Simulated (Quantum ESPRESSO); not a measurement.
Entries from a set of simulations; values are calculated unless marked as measured.

**InP (F-43m): converging a phonon run**

It takes space group F-43m (No. 216, cubic). Conventional cell: a = 5.823 Å, b = 5.823 Å, c = 5.823 Å, α = 90.00°, β = 90.00°, γ = 90.00°. Nearest to In lie 4 P at 2.52 Å. P has 4 In at 2.52 Å nearest. Farther neighbours are not listed.

```
CELL_PARAMETERS angstrom
-2.91127 0.00000 2.91127
0.00000 2.91127 2.91127
-2.91127 2.91127 0.00000
ATOMIC_POSITIONS crystal
In 0.00000 0.00000 0.00000
P 0.25000 0.25000 0.25000
```

| Quantity | Value |
| --- | --- |
| method | DFT LDA, scalar-relativistic, plane waves, PseudoDojo norm-conserving pseudopotentials |
| program | Quantum ESPRESSO 7.5 |
| settings of one run | cutoff 77 Ry, 12×12×12 k-mesh, fixed occupations, response threshold 1.00e-18, field response on, q point (0, 0, 0) |
| notes | The database entry behind the starting cell differs from later determinations by our own check (0.1 to 0.3 % short, probably kX units). The field response is not converged in its k mesh. ε∞, the Born charges and what follows from them are probably not converged in the k mesh. These are harmonic frequencies at zero temperature: anharmonic shifts and linewidths and thermal expansion are left out. |
| space group after relaxation | F-43m |
| volume per atom | 24.7 Å³ |
| gap on the k-mesh | 0.595 eV |
| highest optical zone-centre mode (no LO-TO term) | 304.2 cm⁻¹ |
| highest mode moved by the LO-TO term (probably not converged in the k mesh) | 334.1 cm⁻¹ |
| mean high-frequency dielectric constant (probably not converged in the k mesh) | 13.2 |
| largest Born charge in size (third of the trace) (probably not converged in the k mesh) | 2.49 e |
| mean static dielectric constant (probably not converged in the k mesh) | 15.9 |
| imaginary optical modes at the zone centre (no q mesh in this session) | none |
| shift between the two tightest values of k divisions | 0 cm⁻¹ |

The step to the tightest k divisions moves no mode (acoustic ones at Γ apart) by more than 0.05 cm⁻¹, and from k divisions 6 on these modes hold within 1 cm⁻¹ of the tightest run. Over the series in k divisions the highest listed mode runs from 304.2 to 305.9 cm⁻¹ and the CPU time spans a factor of 15.

Measured cost of this study's runs, whether or not they are used above (LDA, InP, 2 atoms), on shared hosts:

| program | run | k-mesh | cutoff | hardware | runs | wall time |
| --- | --- | --- | --- | --- | --- | --- |
| Quantum ESPRESSO's pw.x | SCF | 4×4×4 to 16×16×16 | 77 Ry | 8 MPI ranks of Arm Neoverse V1 | 8 | 2.2 to 20 s each |
| Quantum ESPRESSO's pw.x | cell relaxation | 10×10×10 | 92 Ry | 8 MPI ranks of Arm Neoverse V1 | 1 | 34 s |
| Quantum ESPRESSO's ph.x | phonons by linear response | 12×12×12 to 16×16×16 | 77 Ry | 8 MPI ranks of Arm Neoverse V1 | 4 | 3.9 to 8.3 min each |
| Quantum ESPRESSO's dynmat.x | zone-centre modes, IR and Raman | 12×12×12 | 77 Ry | 1 thread of Arm Neoverse V1 | 2 | 0.45 s each |
| Quantum ESPRESSO's ph.x | phonons by linear response (altered settings) | 4×4×4 to 10×10×10 | 77 Ry | 8 MPI ranks of Arm Neoverse V1 | 4 | 32 s to 2.6 min each |

Each time is that of one step. Some steps read the files of earlier runs, which need not all be listed here.

[Host names and launcher messages were left out of these logs when they were recorded.]

[Logs are printed without paths, hosts, clocks, repeated set-up lines and the standing remarks that a program may print on its own settings, such as how far it seeks lower states.]

[Hosts, paths, dates, database ids (printed as entryN), source tags and the programs' standing remarks are cut or masked in the printed files.]
